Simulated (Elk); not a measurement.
# Optical spectrum of CaSe, level by level

How far do the settings move the optical read-outs of CaSe? The cell comes from an older database entry, whose edges can differ from later determinations, mostly by under a per cent.

Main program and level: Elk 11.2.3 (patched build); DFT, LDA, all-electron APW+lo, Dirac cores, scalar-relativistic bands, independent-particle optical response without local fields.

The database entry behind the starting cell differs from later determinations by our own check (0.1 to 0.3 % short, probably kX units), so it need not match the best structure at ambient conditions.

## 1. Set-up

It takes space group Fm-3m (No. 225, cubic). Conventional cell: a = 5.912 Å, b = 5.912 Å, c = 5.912 Å, α = 90.00°, β = 90.00°, γ = 90.00°. Nearest to Se lie 6 Ca at 2.96 Å. Ca has 6 Se at 2.96 Å nearest. Farther neighbours and most contacts between anions are not listed.

## 2. Ground state

The self-consistent density comes first; it also tells whether there is a gap, which decides the occupations and the need for a Drude term.

This step: DFT, LDA, all-electron APW+lo, Dirac cores, scalar-relativistic bands, ground state (Elk 11.2.3 (patched build)).

File elk.in:

```
tasks
  0
  120

xctype
  3

nempty
  12

lorbcnd
  .true.

rgkmax
  7.0

swidth
  0.0018375

maxscl
  100

epsengy
  1e-05

sppath
  './'

avec
  0.000000000000 5.586030424394 5.586030424394
  5.586030424394 0.000000000000 5.586030424394
  5.586030424394 5.586030424394 0.000000000000

atoms
  2
  'Se.in'
  1
  0.500000000000 0.500000000000 0.500000000000   0.000 0.000 0.000
  'Ca.in'
  1
  0.000000000000 0.000000000000 0.000000000000   0.000 0.000 0.000

ngridk
  9 9 9
```

The run is started by

```
$ OMP_NUM_THREADS=4 elk
```

Numbers of over 12 decimals in the logs are rounded to 6 here.

The log of the run:

```text
┌─────────────────────────┐
│ Elk code version 11.2.3 │
└─────────────────────────┘

All units are atomic (Hartree, Bohr, etc.)

┌─────────────────────────────────────────────────┐
│ Ground-state run starting from atomic densities │
└─────────────────────────────────────────────────┘

Lattice vectors :
   0.000000000       5.586030424       5.586030424
   5.586030424       0.000000000       5.586030424
   5.586030424       5.586030424       0.000000000

Reciprocal lattice vectors :
 -0.5624016367      0.5624016367      0.5624016367
[...]
Charges :
 core                        :    28.00000000
 valence                     :    26.00000000
 interstitial                :    3.236154458
 muffin-tins (core leakage)
  species : 1 (Se)
   atom 1                    :    32.58960447     (  0.5393828081E-04)
  species : 2 (Ca)
   atom 1                    :    18.17424108     ( -0.3474016772E-05)
 total in muffin-tins        :    50.76384554
 total calculated charge     :    53.99999570
 total charge                :    54.00000000
 error                       :   0.4298993289E-05

┌──────────────────────────────┐
│ Self-consistent loop stopped │
└──────────────────────────────┘

Wrote STATE.OUT
[key lines of the parts left out:]
total energy                :     -3106.0119730665
```

Wall time 4.9 s (4 threads of Intel Xeon Platinum 8488C (Sapphire Rapids), shared host); peak memory 0.11 GiB.

Numbers from this step:

```
total energy           : -3106 Ha
Fermi energy           : 4.438 eV
DOS at the Fermi level : 2.63e-9 states/eV/cell
gap on the k-mesh      : 1.951 eV
direct gap on the mesh : 2.877 eV
```

There is a gap, 1.95 eV on this mesh (points off the mesh can give less), so no carriers' term is needed.

## 3. Independent particles

The spectrum is a sum over vertical transitions between filled and empty bands at the fixed density, so many empty bands are needed.

This step: DFT, LDA, all-electron APW+lo, Dirac cores, scalar-relativistic bands, independent-particle optical response without local fields (Elk 11.2.3 (patched build)).

Changes to elk.in since step 2:

```diff
@@ -1,4 +1,6 @@
 tasks
-  0
-  120
+  121
+
+optcomp
+  1 1
 
@@ -17,9 +19,7 @@
 swidth
-  0.0018375
+  0.0055124
 
-maxscl
-  100
-
-epsengy
-  1e-05
+wplot
+  400 100 0
+  0.0 0.58799
```

The run is started by

```
$ OMP_NUM_THREADS=4 elk
```

The log of the run:

```text
┌─────────────────────────────────┐
│ Elk code version 11.2.3 started │
└─────────────────────────────────┘

┌────────────────────┐
│ Current task : 121 │
└────────────────────┘

Info(findsymcrys): atomic basis shift (lattice) :
  0.5000000000      0.5000000000      0.5000000000
See GEOMETRY.OUT for new atomic positions

Info(dielectric):
 dielectric tensor written to EPSILON_ij.OUT
 optical conductivity written to SIGMA_ij.OUT
 for components
  i = 1, j = 1

┌──────────────────┐
│ Elk code stopped │
└──────────────────┘
```

Elapsed: 0.95 s, on 4 threads; peak memory 0.04 GiB.

Read-outs, printed or worked out from the files:

- electronic dielectric constant ε∞, mean over x, y and z (by symmetry where fewer were run): 6.263
- main peak of Im epsilon, first axis: 4.700 eV

The Im ε, E ∥ x has structure finer than the step of the table below, so its rows give means over 0.5 eV, whole bins alone (the curve runs from 0 to 16.0 eV). Peaks (eV: height): 4.68: 9.07, 5.48: 8.52, 7.16: 7.45.

Values under the direct gap are tails of Lorentzian lines. The Im ε, E ∥ x by photon energy; means over each step:

| photon energy (eV) | Im ε, E ∥ x |
| --- | --- |
| 0.5 | 0.0334 |
| 1.0 | 0.0734 |
| 1.5 | 0.132 |
| 2.0 | 0.243 |
| 2.5 | 0.634 |
| 3.0 | 2.61 |
| 3.5 | 5.40 |
| 4.0 | 6.94 |
| 4.5 | 7.68 |
| 5.0 | 7.61 |
| 5.5 | 8.12 |
| 6.0 | 7.66 |
| 6.5 | 7.19 |
| 7.0 | 6.80 |
| 7.5 | 5.44 |
| 8.0 | 4.02 |
| 8.5 | 2.98 |
| 9.0 | 2.47 |
| 9.5 | 1.41 |
| 10.0 | 1.28 |
| 10.5 | 1.36 |
| 11.0 | 1.50 |
| 11.5 | 1.69 |
| 12.0 | 1.18 |
| 12.5 | 0.867 |
| 13.0 | 0.722 |
| 13.5 | 0.549 |
| 14.0 | 0.817 |
| 14.5 | 0.821 |
| 15.0 | 0.616 |
| 15.5 | 0.523 |

## 4. RPA with local fields

The induced potential is part of this response.

This step: DFT, LDA, all-electron APW+lo, Dirac cores, scalar-relativistic bands, RPA, optical limit (Elk 11.2.3 (patched build)).

Changes to elk.in since step 3:

```diff
@@ -1,3 +1,9 @@
 tasks
-  121
+  320
+
+fxctype
+  1
+
+gmaxrf
+  2.0
```

The run is started by

```
$ OMP_NUM_THREADS=4 elk
```

The log of the run:

```text
┌─────────────────────────────────┐
│ Elk code version 11.2.3 started │
└─────────────────────────────────┘

┌────────────────────┐
│ Current task : 320 │
└────────────────────┘

Info(findsymcrys): atomic basis shift (lattice) :
  0.5000000000      0.5000000000      0.5000000000
See GEOMETRY.OUT for new atomic positions

Info(tddftlr):
 Dielectric tensor written to EPSILON_TDDFT_ij.OUT
 Inverse written to EPSINV_TDDFT_ij.OUT
 Macroscopic part written to EPSM_TDDFT_ij.OUT
 for components
  i = 1, j = 1

 Faraday angle parameters Δδ and Δβ written to FARADAY.OUT
 MOKE Kerr angle written to KERR_TDDFT.OUT
 Magnetic linear dichroism (MLD) spectrum written to MLD.OUT

 Note that the q-vector is zero and therefore the head of the
 tensor is a 3 × 3 matrix and the wings are 3 × ngrf matrices

┌──────────────────┐
│ Elk code stopped │
└──────────────────┘
```

Elapsed: 2.9 min, on 4 threads; peak memory 0.15 GiB; 11 min of CPU time.

Numbers from this step:

* electronic dielectric constant ε∞, mean over x, y and z (by symmetry where fewer were run): 5.346
* main peak of Im epsilon, first axis: 4.720 eV

The runs together. Im ε against photon energy; read off at these points:

| photon energy (eV) | base run | RPA with local fields |
| --- | --- | --- |
| 0.00 | 0 | - |
| 0.50 | 0.0331 | 0.0258 |
| 1.00 | 0.0727 | 0.0566 |
| 1.50 | 0.130 | 0.101 |
| 2.00 | 0.236 | 0.182 |
| 2.50 | 0.558 | 0.426 |
| 3.00 | 2.56 | 1.96 |
| 3.50 | 5.27 | 3.85 |
| 4.00 | 6.65 | 5.07 |
| 4.50 | 7.03 | 5.51 |
| 4.68 | 9.07 | 7.10 |
| 4.72 | 9.07 | 7.22 |
| 5.00 | 7.07 | 5.40 |
| 5.50 | 8.43 | 6.78 |
| 6.00 | 7.16 | 5.47 |
| 6.32 | 7.92 | 6.05 |
| 6.50 | 7.04 | 5.73 |
| 7.00 | 6.48 | 4.99 |
| 7.16 | 7.45 | 6.04 |
| 7.50 | 4.90 | 4.62 |
| 8.00 | 3.82 | 3.76 |
| 8.50 | 2.86 | 3.23 |
| 9.00 | 2.62 | 2.97 |
| 9.50 | 1.33 | 1.56 |
| 10.00 | 1.21 | 1.49 |
| 10.50 | 1.39 | 1.35 |
| 11.00 | 1.52 | 1.29 |
| 11.50 | 1.79 | 1.51 |
| 12.00 | 1.05 | 1.40 |
| 12.50 | 0.870 | 1.08 |
| 13.00 | 0.788 | 0.807 |
| 13.50 | 0.536 | 0.470 |
| 14.00 | 0.880 | 0.573 |
| 14.50 | 0.801 | 0.632 |
| 15.00 | 0.590 | 0.627 |
| 15.50 | 0.523 | 0.491 |

ε∞ goes from 6.26 to 5.35 and the main peak goes from 4.70 to 4.72 eV, at 31 times the base run's time with the bands' step included (this step alone took 2.9 min, against 0.95 s).

## 5. Bootstrap kernel

The bootstrap kernel takes its long-range strength from the dielectric function itself, with no typed parameter.

This step: DFT, LDA, all-electron APW+lo, Dirac cores, scalar-relativistic bands, linear-response TDDFT with the bootstrap kernel, optical limit (Elk 11.2.3 (patched build)).

Changes to elk.in since step 4:

```diff
@@ -4,3 +4,3 @@
 fxctype
-  1
+  210
```

The run is started by

```
$ OMP_NUM_THREADS=4 elk
```

The log of the run:

```text
┌─────────────────────────────────┐
│ Elk code version 11.2.3 started │
└─────────────────────────────────┘

┌────────────────────┐
│ Current task : 320 │
└────────────────────┘

Info(findsymcrys): atomic basis shift (lattice) :
  0.5000000000      0.5000000000      0.5000000000
See GEOMETRY.OUT for new atomic positions
Info(tddftlr): done 10 bootstrap iterations
 head of matrix v⁻¹⸍² f_xc v⁻¹⸍² :   0.1359683165
  multiplied by -4π gives α :   -1.708628257

Info(tddftlr):
 Dielectric tensor written to EPSILON_TDDFT_ij.OUT
 Inverse written to EPSINV_TDDFT_ij.OUT
 Macroscopic part written to EPSM_TDDFT_ij.OUT
 for components
  i = 1, j = 1

 Faraday angle parameters Δδ and Δβ written to FARADAY.OUT
 MOKE Kerr angle written to KERR_TDDFT.OUT
 Magnetic linear dichroism (MLD) spectrum written to MLD.OUT

 Note that the q-vector is zero and therefore the head of the
 tensor is a 3 × 3 matrix and the wings are 3 × ngrf matrices

┌──────────────────┐
│ Elk code stopped │
└──────────────────┘
```

Elapsed: 3 min, on 4 threads; peak memory 0.15 GiB.

Numbers from this step:

| Quantity | Value |
| --- | --- |
| electronic dielectric constant ε∞, mean over x, y and z (by symmetry where fewer were run) | 5.924 |
| main peak of Im epsilon, first axis | 4.678 eV |

The Im ε has structure finer than the step of the table below, so its rows give means over 0.5 eV, whole bins alone (the curve runs from 0.0400 to 16.0 eV). Peaks (eV: height): RPA with local fields 4.72: 7.22, 5.48: 6.81, 7.20: 6.16; bootstrap kernel 4.68: 8.55, 5.44: 7.30, 7.16: 5.83.

The runs together. Im ε against photon energy; means over each step:

| photon energy (eV) | RPA with local fields | bootstrap kernel |
| --- | --- | --- |
| 0.5 | 0.0260 | 0.0336 |
| 1.0 | 0.0572 | 0.0746 |
| 1.5 | 0.102 | 0.136 |
| 2.0 | 0.187 | 0.257 |
| 2.5 | 0.484 | 0.712 |
| 3.0 | 1.98 | 3.07 |
| 3.5 | 4.02 | 6.00 |
| 4.0 | 5.34 | 7.13 |
| 4.5 | 6.05 | 7.51 |
| 5.0 | 5.95 | 6.70 |
| 5.5 | 6.45 | 6.91 |
| 6.0 | 5.79 | 5.89 |
| 6.5 | 5.64 | 5.53 |
| 7.0 | 5.44 | 5.27 |
| 7.5 | 5.00 | 4.50 |
| 8.0 | 3.95 | 3.52 |
| 8.5 | 3.22 | 2.85 |
| 9.0 | 2.82 | 2.51 |
| 9.5 | 1.74 | 1.54 |
| 10.0 | 1.51 | 1.36 |
| 10.5 | 1.33 | 1.24 |
| 11.0 | 1.34 | 1.26 |
| 11.5 | 1.50 | 1.44 |
| 12.0 | 1.43 | 1.34 |
| 12.5 | 1.04 | 0.969 |
| 13.0 | 0.774 | 0.733 |
| 13.5 | 0.496 | 0.476 |
| 14.0 | 0.537 | 0.538 |
| 14.5 | 0.611 | 0.615 |
| 15.0 | 0.609 | 0.606 |
| 15.5 | 0.502 | 0.499 |

Against “RPA with local fields”: ε∞ goes from 5.35 to 5.92 and the main peak goes from 4.72 to 4.68 eV, at about the same cost with the bands' step included (this step alone took 3 min, against 2.9 min).

## 6. Ground state with PBE

The potential changes, so the ground state is converged anew from the last density.

This step: DFT, PBE, all-electron APW+lo, Dirac cores, scalar-relativistic bands, ground state (Elk 11.2.3 (patched build)).

Changes to elk.in since step 5:

```diff
@@ -1,15 +1,7 @@
 tasks
-  320
-
-fxctype
-  210
-
-gmaxrf
-  2.0
-
-optcomp
-  1 1
+  1
+  120
 
 xctype
-  3
+  20
 
@@ -25,7 +17,9 @@
 swidth
-  0.0055124
+  0.0018375
 
-wplot
-  400 100 0
-  0.0 0.58799
+maxscl
+  100
+
+epsengy
+  1e-05
```

The run is started by

```
$ OMP_NUM_THREADS=4 elk
```

The log of the run:

```text
            :     -385.60844914608
 electron-nuclear            :     -6735.2723711614
 Hartree                     :      966.43000906025
 Madelung                    :     -3749.4624448207
 xc potential                :     -159.51427961067
 exchange                    :     -121.68886409925
 correlation                 :     -2.488016
 electron entropic           :    -0.48306737757537E-11
 total energy                :     -3109.4241627504

Density of states at Fermi energy :   0.7120030113E-07
 (states/Hartree/unit cell)

[...]
Charges :
 core                        :    28.00000000
 valence                     :    26.00000000
 interstitial                :    3.228210265
 muffin-tins (core leakage)
  species : 1 (Se)
   atom 1                    :    32.60319044     (  0.5874895994E-04)
  species : 2 (Ca)
   atom 1                    :    18.16859930     ( -0.1987949876E-06)
 total in muffin-tins        :    50.77178973
 total calculated charge     :    53.99998918
 total charge                :    54.00000000
 error                       :   0.1082471077E-04

┌──────────────────────────────┐
│ Self-consistent loop stopped │
└──────────────────────────────┘

Wrote STATE.OUT
[key lines of the parts left out:]
total energy                :     -3110.7800773376
```

The job ended after 7 s (4 threads; peak memory 0.1 GiB; 20 s of CPU time).

Numbers from this step:

```
total energy           : -3111 Ha
Fermi energy           : 4.695 eV
DOS at the Fermi level : 2.03e-9 states/eV/cell
gap on the k-mesh      : 2.105 eV
direct gap on the mesh : 3.022 eV
```

With PBE the gap on the mesh is 2.11 eV, against 1.95 eV in the first ground state.

## 7. Functional PBE

The cell stays as it is, so only the potential changes with the functional.

This step: DFT, PBE, all-electron APW+lo, Dirac cores, scalar-relativistic bands, independent-particle optical response without local fields (Elk 11.2.3 (patched build)).

Changes to elk.in since step 6:

```diff
@@ -1,4 +1,6 @@
 tasks
-  1
-  120
+  121
+
+optcomp
+  1 1
 
@@ -17,9 +19,7 @@
 swidth
-  0.0018375
+  0.0055124
 
-maxscl
-  100
-
-epsengy
-  1e-05
+wplot
+  400 100 0
+  0.0 0.58799
```

The run is started by

```
$ OMP_NUM_THREADS=4 elk
```

The log of the run:

```text
┌─────────────────────────────────┐
│ Elk code version 11.2.3 started │
└─────────────────────────────────┘

Info(readinput): the functional depends on the density's gradient
 muffin-tin radial points multiplied by    2.00000
 (not where nrmtscf is given)

┌────────────────────┐
│ Current task : 121 │
└────────────────────┘

Info(findsymcrys): atomic basis shift (lattice) :
  0.5000000000      0.5000000000      0.5000000000
See GEOMETRY.OUT for new atomic positions

Info(dielectric):
 dielectric tensor written to EPSILON_ij.OUT
 optical conductivity written to SIGMA_ij.OUT
 for components
  i = 1, j = 1

┌──────────────────┐
│ Elk code stopped │
└──────────────────┘
```

Elapsed: 1 s, on 4 threads; peak memory 0.04 GiB.

This step gave:

- electronic dielectric constant ε∞, mean over x, y and z (by symmetry where fewer were run): 5.961
- main peak of Im epsilon, first axis: 4.860 eV

The Im ε has structure finer than the step of the table below, so its rows give means over 0.5 eV, whole bins alone (the curve runs from 0 to 16.0 eV). Peaks (eV: height): base run 4.68: 9.07, 5.48: 8.52, 7.16: 7.45; functional PBE 4.84: 8.74, 5.56: 8.25, 7.28: 7.34.

The runs together. The Im ε by photon energy; means over each step:

| photon energy (eV) | base run | functional PBE |
| --- | --- | --- |
| 0.5 | 0.0334 | 0.0287 |
| 1.0 | 0.0734 | 0.0625 |
| 1.5 | 0.132 | 0.110 |
| 2.0 | 0.243 | 0.193 |
| 2.5 | 0.634 | 0.414 |
| 3.0 | 2.61 | 1.69 |
| 3.5 | 5.40 | 4.28 |
| 4.0 | 6.94 | 6.41 |
| 4.5 | 7.68 | 6.85 |
| 5.0 | 7.61 | 7.81 |
| 5.5 | 8.12 | 7.77 |
| 6.0 | 7.66 | 7.55 |
| 6.5 | 7.19 | 7.34 |
| 7.0 | 6.80 | 6.63 |
| 7.5 | 5.44 | 5.87 |
| 8.0 | 4.02 | 4.34 |
| 8.5 | 2.98 | 3.31 |
| 9.0 | 2.47 | 2.55 |
| 9.5 | 1.41 | 1.57 |
| 10.0 | 1.28 | 1.34 |
| 10.5 | 1.36 | 1.34 |
| 11.0 | 1.50 | 1.48 |
| 11.5 | 1.69 | 1.67 |
| 12.0 | 1.18 | 1.35 |
| 12.5 | 0.867 | 0.974 |
| 13.0 | 0.722 | 0.784 |
| 13.5 | 0.549 | 0.601 |
| 14.0 | 0.817 | 0.836 |
| 14.5 | 0.821 | 0.807 |
| 15.0 | 0.616 | 0.612 |
| 15.5 | 0.523 | 0.524 |

ε∞ goes from 6.26 to 5.96 and the main peak goes from 4.70 to 4.86 eV, at 1.4 times the base run's time with the bands' step included (this step alone took 1 s, against 0.95 s).

## 8. Ground state with TB-mBJ

This step: DFT, mBJ, all-electron APW+lo, Dirac cores, scalar-relativistic bands, ground state (Elk 11.2.3 (patched build)).

Changes to elk.in since step 7:

```diff
@@ -1,9 +1,10 @@
 tasks
-  121
-
-optcomp
-  1 1
+  1
+  120
 
 xctype
-  20
+  100 208 12
+
+metagga
+  .true.
 
@@ -19,7 +20,9 @@
 swidth
-  0.0055124
+  0.0018375
 
-wplot
-  400 100 0
-  0.0 0.58799
+maxscl
+  100
+
+epsengy
+  1e-05
```

The run is started by

```
$ OMP_NUM_THREADS=4 elk
```

The log of the run:

```text
67.10825213413
 Madelung                    :     -3752.8810433605
 xc potential                :     -164.76925539546
 exchange                    :      0.000000
 correlation                 :      0.000000
 electron entropic           :    -0.37485081639678E-11
 total energy                :     -2983.2994989358

Density of states at Fermi energy :   0.5523856365E-07
 (states/Hartree/unit cell)

Estimated indirect band gap :   0.7764080122E-01
 from k-point 1 to k-point 24
Estimated direct band gap   :   0.1113178201
 at k-point 24

[...]
valence                     :    26.00000000
 interstitial                :    3.143648159
 muffin-tins (core leakage)
  species : 1 (Se)
   atom 1                    :    32.70064181     (  0.5416199177E-04)
  species : 2 (Ca)
   atom 1                    :    18.15571003     ( -0.6675287878E-08)
 total in muffin-tins        :    50.85635184
 total calculated charge     :    54.00000916
 total charge                :    54.00000000
 error                       :   0.9161007775E-05

Tran-Blaha '09 constant c :    1.246891899

┌──────────────────────────────┐
│ Self-consistent loop stopped │
└──────────────────────────────┘

Wrote STATE.OUT
[key lines of the parts left out:]
total energy                :     -2986.2614668693
```

The job ended after 41 s (4 threads; peak memory 0.19 GiB).

Read-outs, printed or worked out from the files:

* Fermi energy: 4.700 eV
* DOS at the Fermi level: 2.00e-9 states/eV/cell
* gap on the k-mesh: 2.920 eV
* direct gap on the mesh: 3.760 eV

With TB-mBJ the gap on the mesh is 2.92 eV, against 1.95 eV in the first ground state.

## 9. Functional TB-mBJ

TB-mBJ opens gaps towards measured values at semilocal cost, and tends to narrow the bands.

This step: DFT, mBJ, all-electron APW+lo, Dirac cores, scalar-relativistic bands, independent-particle optical response without local fields (Elk 11.2.3 (patched build)).

Changes to elk.in since step 8:

```diff
@@ -1,4 +1,6 @@
 tasks
-  1
-  120
+  121
+
+optcomp
+  1 1
 
@@ -20,9 +22,7 @@
 swidth
-  0.0018375
+  0.0055124
 
-maxscl
-  100
-
-epsengy
-  1e-05
+wplot
+  400 100 0
+  0.0 0.58799
```

The run is started by

```
$ OMP_NUM_THREADS=4 elk
```

The log of the run:

```text
┌─────────────────────────────────┐
│ Elk code version 11.2.3 started │
└─────────────────────────────────┘

Info(readinput): parameters set by metagga option
 lmaxi : 2
 gmaxvr :    16.00000000
 nrmtscf :    3.000000000
 msmgmt : 4
 epspot :    1000000.000
 epsengy :   0.1000000000E-05
 rminall :   0.1000000000E-04

┌────────────────────┐
│ Current task : 121 │
└────────────────────┘

Info(findsymcrys): atomic basis shift (lattice) :
  0.5000000000      0.5000000000      0.5000000000
See GEOMETRY.OUT for new atomic positions

Info(dielectric):
 dielectric tensor written to EPSILON_ij.OUT
 optical conductivity written to SIGMA_ij.OUT
 for components
  i = 1, j = 1

┌──────────────────┐
│ Elk code stopped │
└──────────────────┘
```

It took 1.4 s on 4 threads; peak memory 0.06 GiB.

Read-outs, printed or worked out from the files:

| Quantity | Value |
| --- | --- |
| electronic dielectric constant ε∞, mean over x, y and z (by symmetry where fewer were run) | 4.850 |
| main peak of Im epsilon, first axis | 6.586 eV |

TB-mBJ gaps from this build of Elk lie 0.1 to 0.25 eV off published all-electron values in test cases.

The Im ε has structure finer than the step of the table below, so its rows give means over 0.5 eV, whole bins alone (the curve runs from 0 to 16.0 eV). Peaks (eV: height): base run 4.68: 9.07, 5.48: 8.52, 7.16: 7.45; functional TB-mBJ 5.56: 7.64, 6.60: 8.72, 7.44: 7.04.

The runs together. Table of Im ε by photon energy; means over each step:

| photon energy (eV) | base run | functional TB-mBJ |
| --- | --- | --- |
| 0.5 | 0.0334 | 0.0153 |
| 1.0 | 0.0734 | 0.0322 |
| 1.5 | 0.132 | 0.0533 |
| 2.0 | 0.243 | 0.0827 |
| 2.5 | 0.634 | 0.130 |
| 3.0 | 2.61 | 0.229 |
| 3.5 | 5.40 | 0.660 |
| 4.0 | 6.94 | 2.35 |
| 4.5 | 7.68 | 4.36 |
| 5.0 | 7.61 | 5.52 |
| 5.5 | 8.12 | 6.89 |
| 6.0 | 7.66 | 6.69 |
| 6.5 | 7.19 | 7.62 |
| 7.0 | 6.80 | 6.22 |
| 7.5 | 5.44 | 6.46 |
| 8.0 | 4.02 | 5.67 |
| 8.5 | 2.98 | 3.80 |
| 9.0 | 2.47 | 3.16 |
| 9.5 | 1.41 | 2.13 |
| 10.0 | 1.28 | 1.55 |
| 10.5 | 1.36 | 1.63 |
| 11.0 | 1.50 | 1.54 |
| 11.5 | 1.69 | 1.86 |
| 12.0 | 1.18 | 1.92 |
| 12.5 | 0.867 | 1.73 |
| 13.0 | 0.722 | 1.24 |
| 13.5 | 0.549 | 1.02 |
| 14.0 | 0.817 | 0.956 |
| 14.5 | 0.821 | 0.813 |
| 15.0 | 0.616 | 0.611 |
| 15.5 | 0.523 | 0.534 |

ε∞ goes from 6.26 to 4.85 and the main peak, at 4.70 eV before, now lies at 6.59 eV, at 7.2 times the base run's time with the bands' step included (this step alone took 1.4 s, against 0.95 s).

[end of part 1 of 2]

[Machine, clock and banner lines and Python warnings are left out of the logs.]

[Logs are printed without paths, hosts, clocks, repeated set-up lines and the standing remarks that a program may print on its own settings, such as how far it seeks lower states.]

[Hosts, paths, dates, database ids (printed as entryN), source tags and the programs' standing remarks are cut or masked in the printed files.]
